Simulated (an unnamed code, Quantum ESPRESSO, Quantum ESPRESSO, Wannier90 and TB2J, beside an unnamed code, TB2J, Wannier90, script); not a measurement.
**FeSb: exchange couplings from Wannier functions**

Aim: the exchange couplings of FeSb from a Wannier model by TB2J, checked against a sum over the plane-wave states themselves.

Calculated with Quantum ESPRESSO, Wannier90 and TB2J, beside the unnamed code; PBE, plane waves, collinear spins.

This account leaves out most program logs.

The database entry behind the starting cell differs from later determinations by our own check (0.1 to 0.3 % short, probably kX units), so it need not match the best structure at ambient conditions.

In doubt: couplings from runs with rigid moments are approximate, which would bear on exchange couplings and what follows from them.

### Step 1. The starting structure

It takes space group P6_3/mmc (No. 194, hexagonal). The conventional cell has a = 4.060 Å, b = 4.060 Å, c = 5.130 Å, α = 90.00°, β = 90.00°, γ = 120.00°. Nearest to Fe lie 2 Fe at 2.56 Å and 6 Sb at 2.67 Å. Nearest to Sb lie 6 Fe at 2.67 Å. Farther neighbours are not listed.

Coordinates:

```cif
data_structure
_symmetry_space_group_name_H-M 'P 1'
_symmetry_Int_Tables_number 1
_cell_length_a 4.0600
_cell_length_b 4.0600
_cell_length_c 5.1300
_cell_angle_alpha 90.000
_cell_angle_beta 90.000
_cell_angle_gamma 120.000
_cell_volume 73.23
loop_
_atom_site_label
_atom_site_type_symbol
_atom_site_fract_x
_atom_site_fract_y
_atom_site_fract_z
_atom_site_occupancy
Fe1 Fe 0.00000 0.00000 0.00000 1
Fe2 Fe 0.00000 0.00000 0.50000 1
Sb3 Sb 0.33333 0.66667 0.25000 1
Sb4 Sb 0.66667 0.33333 0.75000 1
```

The cell is taken from the Crystallography Open Database. 

### Step 2. The magnetic state

Isotropic couplings come from the two spin channels of a collinear state, so this run has no spin–orbit coupling. It also sets the energy scale for the windows.

Starting order: parallel moments.

File scf.in:

```
&control
  calculation = 'scf', prefix = 'w', outdir = './tmp', pseudo_dir = './pseudo'
/
&system
  ibrav = 0, nat = 4, ntyp = 2
  ecutwfc = 68
  occupations = 'smearing', smearing = 'mv', degauss = 0.009996
  nbnd = 47
  nspin = 2
  starting_magnetization(1) = 0.262
/
&electrons
  conv_thr = 1e-09, mixing_beta = 0.2, mixing_mode = 'plain', electron_maxstep = 100
/
CELL_PARAMETERS angstrom
 4.06000000 0.00000000 0.00000000
 -2.03000000 3.51606314 0.00000000
 0.00000000 0.00000000 5.13000000
ATOMIC_SPECIES
 Fe 1.0 Fe.upf
 Sb 1.0 Sb.upf
ATOMIC_POSITIONS crystal
 Fe 0.00000000 0.00000000 0.00000000
 Fe 0.00000000 0.00000000 0.50000000
 Sb 0.33333333 0.66666667 0.25000000
 Sb 0.66666667 0.33333333 0.75000000
K_POINTS automatic
 5 5 4 0 0 0
```

Started as:

```sh
OMP_NUM_THREADS=1 mpirun -n 4 pw.x -nk 4 -in scf.in > scf.out
```

Numbers from this step:

* Fermi energy: 14.71 eV
* magnetization: 3.12 μB
* absolute magnetization: 3.86 μB

Spin moment in the sphere by atom:

| atom | spin moment in the sphere (μB) |
| --- | --- |
| Fe1 | 1.71 |
| Fe2 | 1.71 |
| Sb3 | -0.08 |
| Sb4 | -0.08 |

The run ends ferromagnetic, in the typed pattern.

### Step 3. Non-self-consistent run

This interface needs every point of a uniform mesh, without symmetry, and many empty states for the outer window.

File nscf.in:

```
&control
  calculation = 'nscf', prefix = 'w', outdir = './tmp', pseudo_dir = './pseudo', verbosity = 'low'
/
&system
  ibrav = 0, nat = 4, ntyp = 2
  ecutwfc = 68
  occupations = 'smearing', smearing = 'mv', degauss = 0.009996
  nbnd = 72
  nspin = 2
  starting_magnetization(1) = 0.262
  nosym = .true., noinv = .true.
/
&electrons
  conv_thr = 1e-09, mixing_beta = 0.2, mixing_mode = 'plain', electron_maxstep = 100, diago_full_acc = .true.
/
CELL_PARAMETERS angstrom
 4.06000000 0.00000000 0.00000000
 -2.03000000 3.51606314 0.00000000
 0.00000000 0.00000000 5.13000000
ATOMIC_SPECIES
 Fe 1.0 Fe.upf
 Sb 1.0 Sb.upf
ATOMIC_POSITIONS crystal
 Fe 0.00000000 0.00000000 0.00000000
 Fe 0.00000000 0.00000000 0.50000000
 Sb 0.33333333 0.66666667 0.25000000
 Sb 0.66666667 0.33333333 0.75000000
K_POINTS crystal
27
 0.0000000000 0.0000000000 0.0000000000 0.03703704
 0.0000000000 0.0000000000 0.3333333333 0.03703704
 0.0000000000 0.0000000000 0.6666666667 0.03703704
 ... (the rest of the uniform mesh)
```

Started as:

```sh
OMP_NUM_THREADS=1 mpirun -n 4 pw.x -nk 4 -in nscf.in > nscf.out
```

### Step 4. The interface to Wannier90, spin up

Overlaps and projections are written for Wannier90; the same call with spin_component = 'down' serves the other channel.

File pw2wan.in:

```
&inputpp
  outdir = './tmp', prefix = 'w', seedname = 'w_up'
  write_mmn = .true., write_amn = .true., spin_component = 'up'
/
```

Started as:

```sh
OMP_NUM_THREADS=1 mpirun -n 4 pw2wannier90.x -in pw2wan.in > pw2wannier90_up.out
```

### Step 5. Wannier90, spin up

The subspace is chosen for smoothness across the zone with the frozen states kept; with no localisation steps the functions are the projections of the trial orbitals on that subspace.

File w_up.win:

```
num_wann = 26
num_bands = 54
exclude_bands = 1-18
dis_win_max = 42.45
dis_froz_max = 16.71
dis_num_iter = 100
dis_conv_tol = 1e-7
dis_mix_ratio = 0.8
num_iter = 0
conv_tol = 1e-6
conv_window = 4
num_print_cycles = 50
guiding_centres = true
write_hr = true
write_xyz = true
begin projections
f=0.000000,0.000000,0.000000:s;p;d
f=0.000000,0.000000,0.500000:s;p;d
f=0.333333,0.666667,0.250000:s;p
f=0.666667,0.333333,0.750000:s;p
end projections
begin unit_cell_cart
ang
 4.06000000 0.00000000 0.00000000
 -2.03000000 3.51606314 0.00000000
 0.00000000 0.00000000 5.13000000
end unit_cell_cart
begin atoms_frac
Fe 0.00000000 0.00000000 0.00000000
Fe 0.00000000 0.00000000 0.50000000
Sb 0.33333333 0.66666667 0.25000000
Sb 0.66666667 0.33333333 0.75000000
end atoms_frac
mp_grid = 3 3 3
begin kpoints
 0.0000000000 0.0000000000 0.0000000000
 0.0000000000 0.0000000000 0.3333333333
 0.0000000000 0.0000000000 0.6666666667
 ... (the rest of the uniform mesh)
end kpoints
```

Started as:

```sh
OMP_NUM_THREADS=1 mpirun -n 4 wannier90.x w_up > wannier90_up.out
```

Wannier90's subspace iteration was stopped at its cap, which is common practice; the check of the interpolation is the first test of the model.

Read from the output:

- gauge-invariant spread: 22.03 Å²
- diagonal spread: 0.004194 Å²
- off-diagonal spread: 14.84 Å²
- total spread: 36.88 Å²

### Step 6. Wannier90, spin down

w_dn.win is the same file as w_up.win; the overlaps are those of the other spin channel.

Started as:

```sh
OMP_NUM_THREADS=1 mpirun -n 4 wannier90.x w_dn > wannier90_dn.out
```

Wannier90's subspace iteration was stopped at its cap, which is common practice; the check of the interpolation is the first test of the model.

Numbers from this step:

- gauge-invariant spread: 22.46 Å²
- diagonal spread: 0.002244 Å²
- off-diagonal spread: 15.51 Å²
- total spread: 37.98 Å²

### Step 7. Couplings by TB2J, mesh 5×5×3

TB2J builds Green's functions from the two spin models and rotates the on-site exchange splitting of each magnetic atom.

Started as:

```sh
OMP_NUM_THREADS=1 wann2J.py --posfile POSCAR --efermi 14.7089 --kmesh 5 5 3 --elements Fe --prefix_up w_up --prefix_down w_dn --emin -13.6 --nz 60 --rcut 8 --np 1 --output_path TB2J_results > tb2j.out
```

exchange.out, its first lines:

```text
==========================================================================================
Information:
Exchange parameters generated by TB2J 0.9.22
 Input from collinear Wannier90 data.
 Tight binding data from ./.
 Prefix of wannier function files:w_up and w_dn.
Warning: Please check if the noise level of Wannier function Hamiltonian to make sure it is much smaller than the exchange values.

Wannier90 WS interpolation: global ndegen Wigner-Seitz weights (scheme 1).

==========================================================================================
Cell (Angstrom):
4.06000000  0.00000000  0.00000000
-2.03000000  3.51606314  0.00000000
0.00000000  0.00000000  5.13000000

==========================================================================================
Atoms:
(Note: charge and magmoms only count the wannier functions.)
Atom number        x             y             z       w_charge  w_magmom
Fe1             0.00000000    0.00000000    0.00000000    9.3159    1.6760
Fe2             0.00000000    0.00000000    2.56500000    9.3159    1.6760
Sb1            -0.00000000    2.34404209    1.28250000    3.7861   -0.0838
Sb2             2.03000000    1.17202105    3.84750000    3.7882   -0.0812
Total                                                    26.2061    3.1869

==========================================================================================
Orbitals used in decomposition:
The name of the orbitals for the decomposition:
Fe1 : ['orb_1', 'orb_2', 'orb_3', 'orb_4', 'orb_5', 'orb_6', 'orb_7', 'orb_8', 'orb_9']
Fe2 : ['orb_1', 'orb_2', 'orb_3', 'orb_4', 'orb_5', 'orb_6', 'orb_7', 'orb_8', 'orb_9']

==========================================================================================
Exchange:
    i      j          R        J_iso(meV)          vector          distance(A)
----------------------------------------------------------------------------------------
   Fe1   Fe2   (  0,   0,  -1) 31.2809   ( 0.000,  0.000, -2.565)  2.565
J_iso: 31.2809
Combined J tensor (meV) [J = Jiso*I + DMI_antisymmetric + Jani_symmetric]:
[[31.281  0.     0.   ]
 [ 0.    31.281  0.   ]
 [ 0.     0.    31.281]]
----------------------------------------------------------------------------------------
   Fe1   Fe2   (  0,   0,   0) 31.1187   ( 0.000,  0.000,  2.565)  2.565
J_iso: 31.1187
Combined J tensor (meV) [J = Jiso*I + DMI_antisymmetric + Jani_symmetric]:
[[31.119  0.     0.   ]
 [ 0.    31.119  0.   ]
 [ 0.     0.    31.119]]
----------------------------------------------------------------------------------------
   Fe2   Fe1   (  0,   0,   0) 31.1187   ( 0.000,  0.000, -2.565)  2.565
J_iso: 31.1187
Combined J tensor (meV) [J = Jiso*I + DMI_antisymmetric + Jani_symmetric]:
[[31.119  0.     0.   ]
 [ 0.    31.119  0.   ]
 [ 0.     0.    31.119]]
----------------------------------------------------------------------------------------
   Fe2   Fe1   (  0,   0,   1) 31.2809   ( 0.000,  0.000,  2.565)  2.565
J_iso: 31.2809
Combined J tensor (meV) [J = Jiso*I + DMI_antisymmetric + Jani_symmetric]:
```

### Step 8. Couplings by TB2J, mesh 7×7×5

A finer mesh tests the convergence of the sums.

Started as:

```sh
OMP_NUM_THREADS=1 wann2J.py --posfile POSCAR --efermi 14.7089 --kmesh 7 7 5 --elements Fe --prefix_up w_up --prefix_down w_dn --emin -13.6 --nz 60 --rcut 8 --np 1 --output_path TB2J_results > tb2j.out
```

From the coarser to the finer mesh the mean of the nearest shell goes from 31.2 to 31.9 meV.

### Step 9. The force theorem without a model

The same theorem can be summed over the plane-wave states with the whole exchange field, which needs no model and serves as the reference.

File input.yaml:

```yaml
crystal:
  lattice:
    - [4.06, 0.0, 0.0]
    - [-2.03, 3.5160631394, 0.0]
    - [0.0, 0.0, 5.13]
  atoms:
    - { symbol: Fe, position: [0.0, 0.0, 0.0], spin: 2.8 }
    - { symbol: Fe, position: [0.0, 0.0, 0.5], spin: 2.8 }
    - { symbol: Sb, position: [0.3333333333, 0.6666666667, 0.25] }
    - { symbol: Sb, position: [0.6666666667, 0.3333333333, 0.75] }
magnetization:
  spin_polarized: true
kpoints:
  mp_grid: { grid: [5, 5, 4] }
scf:
  occupations: { method: fermi_dirac, width: 0.1 }
  max_iter: 120
hamiltonian:
  xc: pbe
  pseudopotentials: { kind: paw, paw: { folder: soft_1 } }
output:
  eigenstates:
    nscf_kmesh: { grid: [7, 7, 5] }
    top_band: c93
    exchange_couplings: { magnetic: [{ species: Fe }], moments: rigid }
```

Started as:

```sh
dft run input.yaml --threads 4 --pin off --max-ram 8192MiB --backend cpu --events-out ev --progress --plain --runs-dir out
```

Run time: 4.2 s. Hardware: 4 threads; peak memory 0.65 GiB.

Both sets by shell (meV; means, or a range where the pairs of a shell differ clearly):

| pair | distance (Å) | pairs | TB2J | without a model |
| --- | --- | --- | --- | --- |
| Fe-Fe | 2.565 | 4 | 31.9 | 35.8 |
| Fe-Fe | 4.060 | 12 | -3.27 to -2.53 | -3.28 |
| Fe-Fe | 4.802 | 24 | -0.679 to -0.369 | -0.479 |
| Fe-Fe | 5.130 | 4 | 0.0940 | 0.542 |
| Fe-Fe | 6.542 | 24 | 0.107 to 0.360 | 0.0121 |
| Fe-Fe | 7.032 | 12 | 0.0845 | 0.0282 |
| Fe-Fe | 7.485 | 24 | -0.255 to -0.137 | 0.0308 |

### Step 10. What came out

```yaml
j_of_fe_fe_at_2p565_a_tb2j: 31.9 meV
j_of_fe_fe_at_2p565_a_without_a_model: 35.8 meV
r_m_s_difference_over_the_listed_pairs: 11 % of the reference
```

What this shows: For the strongest shell of the reference, Fe-Fe at 2.565 Å, TB2J gives 31.9 meV and the sum without a model 35.8 meV; over all listed pairs the two differ by 11 % of the reference (r.m.s.). That is under the 25 % taken as the bar, though single shells miss by more. TB2J takes the on-site part of the exchange splitting and leaves out spin-dependent hoppings, so its couplings hang on the Wannier functions. The reference is free of that choice, but its convergence in the mesh wasn't tested. Potentials (norm-conserving and PAW), meshes and smearings (0.136 and 0.1 eV) differ too, and the largest site moments are 1.71 and 1.57 μB. Both rotate rigid moments at a frozen potential, which can miss size and sign. The typed state was kept; it was not shown to be the lowest, and a real sample may order otherwise.

[Logs and program files are shortened in this print: banners, set-up blocks, solver, clock and traceback lines can be left out without a mark of their own.]

[Logs are printed without paths, hosts, clocks, repeated set-up lines and the standing remarks that a program may print on its own settings, such as how far it seeks lower states.]

[Hosts, paths, dates, database ids (printed as entryN), source tags and the programs' standing remarks are cut or masked in the printed files.]

[Where a cell is said to come from a database of computed structures, the database is the Materials Project.]

[Lattice constants of own cells that a recipe calls measured were typed without a cited source.]

[This study's Quantum ESPRESSO runs used version 7.5.]
